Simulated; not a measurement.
## Magnetic state of OsCl4 from several starts

A self-consistent run ends on one state, which hangs on the start. Several orders of OsCl4 are therefore started and their energies compared.

Calculated with an electronic-structure code; PBEsol with U = 1.2 eV on Os d; plane-wave spin-polarised DFT, collinear, default PAW files, self-consistent single point.

## Step 1: The starting structure

Symmetry: Cmmm, No. 65, orthorhombic system. Conventional cell: a = 7.929 Å, b = 8.326 Å, c = 3.560 Å, α = 90.00°, β = 90.00°, γ = 90.00°. Os has 6 Cl at 2.26 to 2.38 Å nearest. Cl has 2 Os at 2.38 Å nearest. Nearest to Cl lie 1 Os at 2.26 Å. Farther neighbours and most contacts between anions are not listed.

## Step 2: Start 1: ferro +

A self-consistent run from these starting moments shows which magnetic state they lead to.

All moments start parallel, the simplest order.

input.yaml

```yaml
crystal:
  lattice:
    - [3.9645, -4.163, 0.0]
    - [3.9645, 4.163, 0.0]
    - [0.0, 0.0, 3.56]
  atoms:
    - { symbol: Os, position: [0.0, 0.0, 0.0], spin: 2.0 }
    - { symbol: Cl, position: [0.8106, 0.1894, 0.5] }
    - { symbol: Cl, position: [0.1894, 0.8106, 0.5] }
    - { symbol: Cl, position: [0.2852, 0.2852, 0.0] }
    - { symbol: Cl, position: [0.7148, 0.7148, 0.0] }
magnetization:
  spin_polarized: true
kpoints:
  mp_grid: { grid: [6, 6, 8] }
hamiltonian:
  xc: pbesol
  hubbard:
    sites: [{ species: Os, l: d, u_eff: 1.2 }]
    projectors: ortho-atomic
scf:
  occupations: { method: fermi_dirac, width: 0.05 }
checkpoint:
  write: ground.run
  compress: false
  write_wavefunctions: false
  write_every: 100000
```

Run with:

```
> dft run input.yaml --threads 4 --pin off --max-ram 8192MiB --backend cpu --events-out ev --progress --plain --runs-dir out
```

The runs that follow: start 2: antiferro q=(1/2,1/2,1/2) +−; start 3: antiferro q=(1/2,1/2,0) +−; order 4, typed as antiferro q=(0,1/2,0) +−; start 5: antiferro q=(1/2,1/2,1/2) +−; order 6, typed as ferro +; energies of the orders; check by the couplings. Settings of the main run: cutoff 420 eV, 6×6×8 k-mesh, Fermi-Dirac occupations, smearing width 0.05 eV, start orbitals atoms, PAW set soft 2.

**Question.** What will these runs give for the largest site moment in that state?

Of the runs that finished, the antiferromagnetic state from the start «antiferro q=(1/2,1/2,0) +−» lies lowest, with moments up to 0.989 μB, 2.4 meV a magnetic atom below the next, another antiferromagnetic state. The moments on Os change by no more than 3 % between the orders, so they keep their size. A coupling run on the lowest state with moments reads a negative rotation (-3.7 meV a cell at q = (0.00, 0.00, 0.25) of its cell, a point of a coarse mesh), so another order, collinear or not, may lie lower; for orders in the ranking the self-consistent energies outweigh this reading.

- lowest state found: antiferromagnetic (started as antiferro q=(1/2,1/2,0) +−)
- largest site moment in that state: 0.989 μB
- net moment a cell in that state: 0 μB
- next state: antiferromagnetic, 2.43 meV a magnetic atom higher

The couplings rank the orders as the self-consistent runs do; the largest miss is 1.51 meV, on an order at 16.9 meV.

Wall times in the study that this comes from, which may hold more runs than are used here (PBEsol+U, spin-polarised, OsCl4, cutoff 420 eV), all on 4 threads of Arm Neoverse V1, shared host:

| run | atoms | k-mesh | runs | wall time |
| --- | --- | --- | --- | --- |
| SCF | 5 | 6×6×8 | 2 | 7.5 to 57 s each |
| SCF | 10 | 5×5×10 | 2 | 21 to 24 s each |
| SCF | 10 | 3×6×8 | 1 | 11 s |
| SCF | 10 | 6×3×8 | 1 | 13 s |
| SCF, exchange couplings and bands, from a saved state | 10 | 3×6×8 | 1 | 7.1 min |

Each time is that of one step. Some steps read the files of earlier runs, which need not all be listed here.

[Logs and program files are shortened in this print: banners, set-up blocks, solver, clock and traceback lines can be left out without a mark of their own.]

[Logs are printed without paths, hosts, clocks, repeated set-up lines and the standing remarks that a program may print on its own settings, such as how far it seeks lower states.]

[Hosts, paths, dates, database ids (printed as entryN), source tags and the programs' standing remarks are cut or masked in the printed files.]

[Where a cell is said to come from a database of computed structures, the database is the Materials Project.]
